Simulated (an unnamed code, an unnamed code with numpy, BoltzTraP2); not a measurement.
# Carriers in RaF2, part 2 of 2

How do electrons and holes move in RaF2? Find the band edges, their curvature and the transport coefficients against doping.

unnamed code; DFT PBEsol, scalar-relativistic, plane waves, PAW.

So far. Step 3 (Run at the given cell): At this level the gap is 5.97 eV on the k-mesh of the self-consistent run, which can miss the band edges. Step 4 (Bands over the whole zone): On this path the gap is indirect, 5.94 eV, with the valence top between K and Γ and the conduction bottom at Γ. The least direct gap is 6.11 eV.

The database entry behind the starting cell is an old determination (1936), so it need not match the best structure at ambient conditions.

**7. Effective masses**

Central differences along 13 directions give the curvature at each extremum. Two step lengths are used, which the caption names.

The input, input.yaml:

```yaml
crystal:
  lattice:
    - [0.0, 3.184, 3.184]
    - [3.184, 0.0, 3.184]
    - [3.184, 3.184, 0.0]
  atoms:
    - { symbol: Ra, position: [0.0, 0.0, 0.0] }
    - { symbol: F, position: [0.25, 0.25, 0.25] }
    - { symbol: F, position: [0.75, 0.75, 0.75] }
kpoints:
  mp_grid: { grid: [6, 6, 6] }
hamiltonian:
  xc: pbesol
scf:
  occupations: { method: gaussian, width: 0.01 }
  n_extra_bands: 9
output:
  eigenvalues: true
  eigenstates:
    kpoints:
      - [0.0, 0.0, 0.0]
      - [0.0, 0.004053995, 0.004053995]
      - [0.004053995, 0.0, 0.004053995]
      - [0.004053995, 0.004053995, 0.0]
      - [0.002866607, 0.002866607, 0.005733214]
      - [-0.002866607, 0.002866607, 0.0]
      - [0.002866607, 0.005733214, 0.002866607]
      - [-0.002866607, 0.0, 0.002866607]
      [... 98 more points cut here ...]
checkpoint:
  read: start.run
  write: ck
  compress: false
  write_wavefunctions: false
  write_every: 100000
```

The run is started by

```console
dft run input.yaml --threads 4 --pin off --max-ram 9216MiB --backend cpu --events-out ev --progress --plain --runs-dir out
```

Numbers of over 12 decimals in the logs are rounded to 6 here.

Output:

```text
[...]
Crystal: 3 atoms, lattice volume = 64.558 Å³
Basis set: ecut = 540 eV, 1837 PW (Γ)
Bands: 26, of which v1, the nominal top of the filled ones, is band 17 counted from 1 (16 counted from 0)
Symmetry: 48 space group operations
[...]
k-points: 16 of 216
[...]
SCF iter   3: F=-16792.041653 eV  HF=-16792.041653 eV  |F-HF|=2.91e-11  |Δ(HF+E_count)|=  2.18e-10  Δρ=6.03e-7  dr2=2.77e-10  ethr=3.82e-12  ⟨swp⟩=1.0  Hψ=1072  notcnv=0
SCF 1 converged in 3 iterations: F = -16792.041653 eV  dr2 = 2.77e-10
[...]
SCF converged after 3 iterations
Free energy (F): -16792.041653 eV
[...]
Internal energy: -16792.041653 eV  (E = F + TS)
E sigma→0 (E₀):  -16792.041653 eV
Fermi energy:    7.622459 eV
[...]
--- Band table (eV; the first three rows and the last of 16) ---
  k-point 0: bands = [... 13 lower, 3.1845, 4.4930, 4.4930, 4.4930, 10.6069, 14.3775, 14.3775, 16.4907, ... 5 higher]
  k-point 1: bands = [... 13 lower, 3.4773, 4.2962, 4.4855, 4.4855, 11.2816, 14.2844, 14.2844, 16.0760, ... 5 higher]
  k-point 2: bands = [... 13 lower, 3.9367, 4.1174, 4.5019, 4.5019, 12.5994, 14.1958, 14.1958, 14.9489, ... 5 higher]
  k-point 15: bands = [... 13 lower, 4.2838, 4.3145, 4.3770, 4.4455, 12.0357, 14.3666, 15.1077, 15.6390, ... 5 higher]
```

Wall time 2.7 s (4 threads of Arm Neoverse V2, shared host); peak memory 0.45 GiB; 8.8 s of CPU time.

Numbers from this step:

| Quantity | Value |
| --- | --- |
| gap | 5.941 eV |
| least direct gap at the extrema | 6.114 eV |

Principal masses from central differences at 0.008 and 0.03 1/Å; none where several bands meet, where no mass tensor could be fitted or where the gap at the point is too small for a parabola. Band extrema:

| band | point | k1 | k2 | k3 | valleys in the zone | degeneracy | E - E_VBM (eV) | direct gap there (eV) | m1 (m_e) | m2 (m_e) | m3 (m_e) | DOS mass of one valley (m_e) | conductivity mass (m_e) | non-parabolicity (1/eV) |
| --- | --- | --- | --- | --- | --- | --- | --- | --- | --- | --- | --- | --- | --- | --- |
| conduction | Γ | 0 | 0 | 0 | 1 | 1 | 5.941 | 6.114 | 0.412 | 0.412 | 0.412 | 0.412 | 0.412 | - |
| valence | Γ-K 0.65 | 0 | 0.2441 | -0.2441 | 12 | 1 | 0 | 8.042 | 2.44 | 3.02 | 7.57 | 3.82 | 3.43 | - |

Cartesian directions of the cell. Directional masses, by row:

| band | point | branch from the edge | offset from the edge (eV) | m along 100 (m_e) | m along 010 (m_e) | m along 001 (m_e) | m along 110 (m_e) | m along 101 (m_e) | m along 011 (m_e) | m along 111 (m_e) |
| --- | --- | --- | --- | --- | --- | --- | --- | --- | --- | --- |
| conduction | Γ | 1 | 0 | 0.412 | 0.412 | 0.412 | 0.412 | 0.412 | 0.412 | 0.412 |
| valence | Γ-K 0.65 | 1 | 0 | 3.02 | 3.69 | 3.69 | 3.32 | 3.32 | 7.58 | 5.04 |

Band alignment, in eV, zero at the valence-band maximum:

|  | energy (eV) |
| --- | --- |
| conduction Γ | 5.94 |
| valence Γ-K 0.65 | 0.00 |

The refined gap is 5.941 eV, 28 meV under the value on the ground-state mesh, which misses an extremum. Spin–orbit coupling is left out, and with these heavy atoms it can move the edges and change the masses.

**8. Boltzmann transport at constant relaxation time**

Boltzmann transport with one relaxation time: doping only moves the chemical potential, and τ drops out of the Seebeck and Hall coefficients.

This step: DFT PBEsol, scalar-relativistic, plane waves, PAW (unnamed code with numpy post-processing).

This step gave:

```
hole density-of-states mass at 300 K     : 23.4 m_e, all valleys
electron density-of-states mass at 300 K : 0.415 m_e, all valleys; rough where light
gap used                                 : 5.941 eV
```

Rigid bands, constant relaxation time; rows that the mesh does not resolve are left out; x, y and z agree. Transport, by row, the first 40 of 47 rows:

| T (K) | doping (cm^-3, + holes) | mu - E_VBM (eV) | S x (uV/K) | sigma/tau x (1/(Ω m s)) | kappa_e/tau x (W/(m K s)) | S² sigma/tau x (W/(m K² s)) | R_H, B along z (cm³/C) | Lorenz number (1e-8 V²/K²) | conductivity mass (m_e) | minority/majority carriers | mean S with tau ~ 1/DOS (uV/K) |
| --- | --- | --- | --- | --- | --- | --- | --- | --- | --- | --- | --- |
| 200 | -1.00e21 | 6.73 | -11.2 | 5.44e19 | 2.59e14 | 6.89e9 | -0.00617 | 2.38 | 0.518 | 3.70e-170 | -3.6 |
| 200 | -3.00e20 | 6.317 | -17.1 | 1.85e19 | 8.96e13 | 5.41e9 | -0.0208 | 2.42 | 0.456 | 3.20e-159 | -6.2 |
| 200 | -1.00e20 | 6.125 | -39.3 | 6.48e18 | 3.08e13 | 1.00e10 | -0.0625 | 2.37 | 0.435 | 6.50e-154 | -24.3 |
| 200 | -3.00e19 | 6.022 | -82.4 | 1.98e18 | 8.89e12 | 1.35e10 | -0.209 | 2.24 | 0.426 | 8.60e-151 | -58.3 |
| 200 | -3.00e18 | 5.942 | -236.8 | 2.03e17 | 7.75e11 | 1.14e10 | -2.08 | 1.91 | 0.416 | 8.80e-148 | -195.4 |
| 200 | -1.00e18 | 5.92 | -327.5 | 6.80e16 | 2.53e11 | 7.29e9 | -6.22 | 1.86 | 0.414 | 9.50e-147 | -283.3 |
| 200 | -1.00e17 | 5.879 | -524 | 6.81e15 | 2.51e10 | 1.87e9 | -62.2 | 1.84 | 0.414 | 1.00e-144 | -478.5 |
| 200 | 1.00e17 | 0.1649 | 1043 | 6.99e14 | 2.13e9 | 7.60e8 | 53.9 | 1.53 | 4.03 | 1.00e-144 | 993.2 |
| 200 | 1.00e18 | 0.1252 | 844.5 | 6.99e15 | 2.13e10 | 4.99e9 | 5.39 | 1.53 | 4.03 | 1.00e-146 | 794.8 |
| 200 | 3.00e18 | 0.1063 | 749.9 | 2.10e16 | 6.40e10 | 1.18e10 | 1.8 | 1.53 | 4.03 | 1.20e-147 | 700.1 |
| 200 | 1.00e19 | 0.0855 | 646.1 | 6.99e16 | 2.13e11 | 2.92e10 | 0.539 | 1.53 | 4.03 | 1.00e-148 | 596.4 |
| 200 | 3.00e19 | 0.0665 | 551.6 | 2.10e17 | 6.40e11 | 6.38e10 | 0.18 | 1.53 | 4.03 | 1.20e-149 | 501.9 |
| 200 | 1.00e20 | 0.0455 | 448.1 | 6.98e17 | 2.13e12 | 1.40e11 | 0.0539 | 1.53 | 4.04 | 1.00e-150 | 398.8 |
| 200 | 3.00e20 | 0.0258 | 354.2 | 2.09e18 | 6.39e12 | 2.62e11 | 0.0179 | 1.53 | 4.04 | 1.10e-151 | 305.8 |
| 200 | 1.00e21 | 0.0026 | 252.8 | 6.92e18 | 2.13e13 | 4.42e11 | 0.00535 | 1.54 | 4.07 | 8.50e-153 | 207.1 |
| 300 | -1.00e21 | 6.729 | -13.6 | 5.40e19 | 3.91e14 | 9.95e9 | -0.00622 | 2.41 | 0.522 | 2.60e-113 | -4.8 |
| 300 | -3.00e20 | 6.316 | -28.1 | 1.85e19 | 1.33e14 | 1.46e10 | -0.0208 | 2.4 | 0.457 | 7.50e-106 | -11.8 |
| 300 | -1.00e20 | 6.123 | -57.5 | 6.47e18 | 4.48e13 | 2.14e10 | -0.0625 | 2.31 | 0.435 | 3.90e-102 | -36.5 |
| 300 | -3.00e19 | 6.017 | -116.2 | 1.98e18 | 1.26e13 | 2.68e10 | -0.209 | 2.11 | 0.426 | 7.70e-100 | -85.4 |
| 300 | -1.00e19 | 5.964 | -191.2 | 6.68e17 | 3.95e12 | 2.44e10 | -0.626 | 1.97 | 0.422 | 1.80e-98 | -152.8 |
| 300 | -3.00e18 | 5.924 | -287.1 | 2.02e17 | 1.14e12 | 1.66e10 | -2.08 | 1.89 | 0.42 | 2.90e-97 | -244.3 |
| 300 | -1.00e18 | 5.893 | -379.4 | 6.73e16 | 3.77e11 | 9.69e9 | -6.24 | 1.87 | 0.419 | 2.90e-96 | -335.1 |
| 300 | -1.00e17 | 5.832 | -576.8 | 6.74e15 | 3.75e10 | 2.24e9 | -62.4 | 1.85 | 0.418 | 3.00e-94 | -531.8 |
| 300 | 1.00e17 | 0.265 | 1082 | 6.29e14 | 2.32e9 | 7.37e8 | 53.1 | 1.23 | 4.48 | 3.00e-94 | 1040 |
| 300 | 1.00e18 | 0.2055 | 883.6 | 6.29e15 | 2.32e10 | 4.91e9 | 5.31 | 1.23 | 4.48 | 3.00e-96 | 841.2 |
| 300 | 3.00e18 | 0.1771 | 789 | 1.89e16 | 6.97e10 | 1.17e10 | 1.77 | 1.23 | 4.48 | 3.40e-97 | 746.6 |
| 300 | 1.00e19 | 0.1459 | 685.2 | 6.29e16 | 2.32e11 | 2.95e10 | 0.53 | 1.23 | 4.48 | 3.00e-98 | 642.8 |
| 300 | 3.00e19 | 0.1175 | 590.6 | 1.89e17 | 6.97e11 | 6.58e10 | 0.177 | 1.23 | 4.48 | 3.40e-99 | 548.2 |
| 300 | 1.00e20 | 0.0862 | 486.9 | 6.28e17 | 2.32e12 | 1.49e11 | 0.053 | 1.23 | 4.49 | 3.00e-100 | 444.7 |
| 300 | 3.00e20 | 0.0572 | 392.5 | 1.88e18 | 6.96e12 | 2.89e11 | 0.0176 | 1.23 | 4.5 | 3.30e-101 | 350.7 |
| 300 | 1.00e21 | 0.0241 | 289.5 | 6.19e18 | 2.31e13 | 5.19e11 | 0.00527 | 1.24 | 4.55 | 2.70e-102 | 249 |
| 400 | -1.00e21 | 6.728 | -17.5 | 5.38e19 | 5.20e14 | 1.64e10 | -0.00623 | 2.42 | 0.523 | 7.70e-85 | -6.3 |
| 400 | -3.00e20 | 6.314 | -37.7 | 1.85e19 | 1.75e14 | 2.62e10 | -0.0208 | 2.37 | 0.458 | 4.20e-79 | -17.4 |
| 400 | -1.00e20 | 6.12 | -75.3 | 6.46e18 | 5.78e13 | 3.66e10 | -0.0625 | 2.24 | 0.436 | 3.50e-76 | -49.3 |
| 400 | -3.00e19 | 6.011 | -144.2 | 1.98e18 | 1.61e13 | 4.11e10 | -0.208 | 2.04 | 0.427 | 2.80e-74 | -109.2 |
| 400 | -1.00e19 | 5.951 | -225.3 | 6.64e17 | 5.13e12 | 3.37e10 | -0.626 | 1.93 | 0.424 | 4.80e-73 | -184.5 |
| 400 | -3.00e18 | 5.901 | -323.8 | 2.00e17 | 1.51e12 | 2.10e10 | -2.08 | 1.88 | 0.423 | 6.70e-72 | -280.1 |
| 400 | -1.00e18 | 5.861 | -416.9 | 6.68e16 | 4.98e11 | 1.16e10 | -6.25 | 1.86 | 0.422 | 6.50e-71 | -372.2 |
| 400 | -1.00e17 | 5.781 | -614.6 | 6.68e15 | 4.96e10 | 2.52e9 | -62.5 | 1.86 | 0.422 | 6.70e-69 | -569.5 |
| 400 | 1.00e17 | 0.3696 | 1105 | 5.56e14 | 2.24e9 | 6.80e8 | 52 | 1.01 | 5.06 | 6.70e-69 | 1071 |

Mean of the diagonal. Table of Seebeck coefficient by p-type doping:

| p-type doping (cm^-3) | 200 K (μV/K) | 300 K (μV/K) | 400 K (μV/K) |
| --- | --- | --- | --- |
| 1.0e17 | 1043 | 1082 | 1105 |
| 1.0e18 | 844 | 884 | 907 |
| 3.0e18 | 750 | 789 | 812 |
| 1.0e19 | 646 | 685 | 708 |
| 3.0e19 | 552 | 591 | 614 |
| 1.0e20 | 448 | 487 | 510 |
| 3.0e20 | 354 | 392 | 415 |
| 1.0e21 | 253 | 290 | 312 |

The density of states has structure finer than the step of the table below, so its rows give means over 0.2 eV, whole bins alone (the curve runs from -1.5 to 7.42 eV). Peaks (eV: height): -1.06: 9.71, -0.90: 8.92, -0.34: 11.0, -0.10: 20.3.

The density of states by energy, zero at the valence-band maximum; means over each step:

| energy (eV) | density of states (states/eV/cell) |
| --- | --- |
| -1.4 | 2.84 |
| -1.2 | 6.02 |
| -1.0 | 8.11 |
| -0.8 | 7.52 |
| -0.6 | 6.98 |
| -0.4 | 8.03 |
| -0.2 | 14.1 |
| 0.0 | 6.14 |
| 0.2 | 0 |
| 0.4 | 0 |
| 0.6 | 0 |
| 0.8 | 0 |
| 1.0 | 0 |
| 1.2 | 0 |
| 1.4 | 0 |
| 1.6 | 0 |
| 1.8 | 0 |
| 2.0 | 0 |
| 2.2 | 0 |
| 2.4 | 0 |
| 2.6 | 0 |
| 2.8 | 0 |
| 3.0 | 0 |
| 3.2 | 0 |
| 3.4 | 0 |
| 3.6 | 0 |
| 3.8 | 0 |
| 4.0 | 0 |
| 4.2 | 0 |
| 4.4 | 0 |
| 4.6 | 0 |
| 4.8 | 0 |
| 5.0 | 0 |
| 5.2 | 0 |
| 5.4 | 0 |
| 5.6 | 0 |
| 5.8 | 0 |
| 6.0 | 0.0255 |
| 6.2 | 0.0643 |
| 6.4 | 0.0918 |
| 6.6 | 0.122 |
| 6.8 | 0.149 |
| 7.0 | 0.185 |
| 7.2 | 0.530 |

Settings: bands on 12×12×12 points, 491 star functions (5 a point), sums on 77×77×77; no shift of the gap.

The thermal density-of-states mass of electrons, 0.41 mₑ, agrees with 0.41 mₑ from the curvature and the valley count.

**9. The same bands in BoltzTraP2**

A public code on the same bands checks the own sums.

This step: DFT PBEsol, scalar-relativistic, plane waves, PAW; rigid bands, constant relaxation time (BoltzTraP2 26.3.1).

The run is started by

```console
btp2 -vv -n 4 interpolate -m 5 -e -0.18 -E 0.18 boltztrap.boltztrap
btp2 -vv -n 4 integrate interpolation.bt2 200:401:100
```

Output:

```text
[... loader messages cut ...]
INFO    │ successfully loaded a VASP calculation
INFO    │ Fermi energy: 0.280634
INFO    │ Number of independent second-order linear response tensors: 1
INFO    │ Nvalence (before BANDANA) = 34.0
INFO    │ BANDANA output
INFO    │ 11 0.113355 0.134948 True
INFO    │ 12 0.117029 0.156328 True
INFO    │ 13 0.117029 0.158812 True
INFO    │ 14 0.136788 0.165116 True
INFO    │ 15 0.160338 0.169271 True
INFO    │ 16 0.160338 0.171469 True
INFO    │ 17 0.389797 0.497817 True
INFO    │ Nvalence (after BANDANA chops off low and high lying bands) = 12.0
INFO    │ there are 72 irreducible k points in the input
INFO    │ 360 irreducible k points have been requested
INFO    │ 48 unique rotations
INFO    │ 17280 total k points in the sphere
INFO    │ 469 irreducible k points have been generated
INFO    │ the interpolation took 0.0423 s
INFO    │ about to save the results to <dir>
INFO    │ saving the results took 0.0252 s
INFO    │ successfully loaded a BT2 calculation
INFO    │ Fermi energy: 0.280634
INFO    │ sucessfully loaded interpolation.bt2
INFO    │ rebuilding the bands took 0.154 s
INFO    │ computing the DOS took 0.119 s
INFO    │ smoothing the DOS took 0.000557 s
INFO    │ Temperatures: [200. 300. 400.]
INFO    │ Fermi level from DFT: 0.280634
INFO    │ Refined Fermi level: 0.280666
INFO    │ Intrinsic chemical potential for each T: [0.2806662 0.2806662 0.2806662]
INFO    │ Chemical potentials: [0.12528162 0.12559808 0.12591455 ... 0.48478647 0.48510293 0.4854194 ]
INFO    │ computing the FD moments took 0.357 s
INFO    │ trace output file: interpolation.trace
INFO    │ conductivity/seebeck output file: interpolation.condtens
INFO    │ Hall coefficient output file: interpolation.halltens
INFO    │ JSON output file: interpolation.btj
```

It took 3.6 s on 4 threads; peak memory 0.45 GiB; 3.9 s of CPU time.

Resolved: 1.6 or more steps of the interpolation mesh to the thermal or Fermi wavevector, and some 400 points in the thermal shell; interpolated between the rows of .condtens and .halltens to the stated doping; x, y and z agree. Transport, by row:

| T (K) | doping (cm^-3, + holes) | mu - E_VBM (eV) | S x (uV/K) | sigma/tau x (1/(Ω m s)) | kappa_e/tau x (W/(m K s)) | R_H xyz, B along z (cm³/C) | resolved by the mesh |
| --- | --- | --- | --- | --- | --- | --- | --- |
| 200 | -1.00e21 | 6.73 | 0.1 | 4.68e19 | 2.68e14 | -0.00719 | no |
| 200 | -3.00e20 | 6.318 | -21.4 | 2.15e19 | 7.86e13 | -0.0179 | no |
| 200 | -1.00e20 | 6.124 | -18.8 | 6.38e18 | 3.10e13 | -0.0635 | no |
| 200 | -3.00e19 | 6.021 | -61.7 | 1.96e18 | 9.04e12 | -0.212 | no |
| 200 | -1.00e19 | 5.973 | -157.7 | 6.29e17 | 2.67e12 | -0.667 | no |
| 200 | -1.00e18 | 5.918 | -316.5 | 6.67e16 | 2.68e11 | -6.35 | no |
| 200 | 1.00e18 | 0.1252 | 844.2 | 7.01e15 | 2.13e10 | 5.4 | yes |
| 200 | 1.00e19 | 0.0855 | 645.9 | 7.01e16 | 2.14e11 | 0.54 | yes |
| 200 | 3.00e19 | 0.0665 | 551.3 | 2.10e17 | 6.42e11 | 0.18 | yes |
| 200 | 1.00e20 | 0.0455 | 447.8 | 7.00e17 | 2.14e12 | 0.0539 | yes |
| 200 | 3.00e20 | 0.0259 | 353.9 | 2.10e18 | 6.41e12 | 0.0179 | yes |
| 200 | 1.00e21 | 0.0026 | 252.6 | 6.93e18 | 2.13e13 | 0.00535 | yes |
| 300 | -1.00e21 | 6.73 | -16 | 4.96e19 | 4.24e14 | -0.00677 | no |
| 300 | -3.00e20 | 6.316 | -28.3 | 1.97e19 | 1.20e14 | -0.0195 | no |
| 300 | -1.00e20 | 6.123 | -51.6 | 6.40e18 | 4.67e13 | -0.0632 | no |
| 300 | -3.00e19 | 6.017 | -113.3 | 1.95e18 | 1.32e13 | -0.213 | no |
| 300 | -1.00e19 | 5.964 | -192.6 | 6.52e17 | 3.87e12 | -0.641 | no |
| 300 | -1.00e18 | 5.891 | -376.3 | 6.54e16 | 3.87e11 | -6.43 | no |
| 300 | 1.00e18 | 0.2055 | 883.5 | 6.30e15 | 2.33e10 | 5.31 | yes |
| 300 | 1.00e19 | 0.146 | 685.1 | 6.30e16 | 2.33e11 | 0.531 | yes |
| 300 | 3.00e19 | 0.1175 | 590.5 | 1.89e17 | 6.98e11 | 0.177 | yes |
| 300 | 1.00e20 | 0.0862 | 486.8 | 6.29e17 | 2.33e12 | 0.053 | yes |
| 300 | 3.00e20 | 0.0572 | 392.4 | 1.88e18 | 6.97e12 | 0.0177 | yes |
| 300 | 1.00e21 | 0.0241 | 289.4 | 6.20e18 | 2.31e13 | 0.00527 | yes |
| 400 | -1.00e21 | 6.729 | -21.4 | 5.16e19 | 5.53e14 | -0.0065 | yes |
| 400 | -3.00e20 | 6.315 | -37.3 | 1.89e19 | 1.68e14 | -0.0203 | no |
| 400 | -1.00e20 | 6.121 | -73.8 | 6.45e18 | 5.85e13 | -0.0625 | no |
| 400 | -3.00e19 | 6.011 | -144.7 | 1.96e18 | 1.64e13 | -0.211 | no |
| 400 | -1.00e19 | 5.95 | -225.6 | 6.53e17 | 5.13e12 | -0.636 | no |
| 400 | -1.00e18 | 5.86 | -415.9 | 6.53e16 | 5.04e11 | -6.39 | no |
| 400 | 1.00e18 | 0.2902 | 906.5 | 5.57e15 | 2.21e10 | 5.2 | yes |
| 400 | 1.00e19 | 0.2109 | 708.3 | 5.57e16 | 2.23e11 | 0.52 | yes |
| 400 | 3.00e19 | 0.1729 | 613.6 | 1.67e17 | 6.71e11 | 0.173 | yes |
| 400 | 1.00e20 | 0.1313 | 509.9 | 5.56e17 | 2.24e12 | 0.052 | yes |
| 400 | 3.00e20 | 0.0929 | 415.3 | 1.66e18 | 6.71e12 | 0.0173 | yes |
| 400 | 1.00e21 | 0.0497 | 311.8 | 5.47e18 | 2.22e13 | 0.00515 | yes |

Where its mesh resolves the carriers it lies within 4 µV/K of the own sums, in the mean over directions.

**10. Summary of results**

```
gap                                                      : 5.941 eV, indirect
valence-band maximum                                     : Γ–K at 0.65
conduction-band minimum                                  : Γ
electron masses (mₑ)                                     : 0.412, 0.412, 0.412
hole masses (mₑ)                                         : 2.44, 3.02, 7.57
hole valleys                                             : 12
Seebeck coefficient at 300 K, n-type 1e19 cm⁻³ (x, y, z) : -191, -191, -191 µV/K
Seebeck coefficient at 300 K, p-type 1e19 cm⁻³ (x, y, z) : 685, 685, 685 µV/K
```

RaF2 has an indirect gap of 5.94 eV at this level, from Γ–K at 0.65 to Γ, with conductivity masses of 0.41 mₑ (from the curvature) for electrons and 3.4 mₑ for holes. The conduction valley is nearly isotropic. At 1e20 cm⁻³ and 300 K the power factor over τ is larger for holes, by a factor of 7.0; equal relaxation times are assumed, which favours heavy bands. BoltzTraP2 and the finer own interpolation differ by 0 µV/K in the median over 19 shared points, 4 at most. Between 1e17 and 1e18 cm⁻³ the Seebeck coefficient of holes falls by 198 µV/K, the (k/e) ln 10 = 198 µV/K a decade of a non-degenerate gas. At 300 K and 1e18 cm⁻³ the holes give a Lorenz number of 1.23e-8 V²/K², against 1.86e-8 for one parabolic band: bands that are flat along one direction or narrow against kT pull it down (1.49e-8 in two dimensions). Holes this heavy tend to trap themselves as small polarons, for which band transport fails. Holes in wide-gap halides tend to trap themselves and hop, and such crystals are hard to dope, so the p-type rows are formal. Semilocal functionals usually give gaps that are too small, and light masses that are too light along with them. Spin–orbit coupling is left out, which can shift and split bands of the heavier elements. Heavy hole masses rest on level differences of a few meV, which the changing plane-wave count disturbs at this cutoff; they can be off by a quarter.

[Launcher and loader lines and one remark on files are left out of these logs.]

[Logs are printed without paths, hosts, clocks, repeated set-up lines and the standing remarks that a program may print on its own settings, such as how far it seeks lower states.]

[Hosts, paths, dates, database ids (printed as entryN), source tags and the programs' standing remarks are cut or masked in the printed files.]
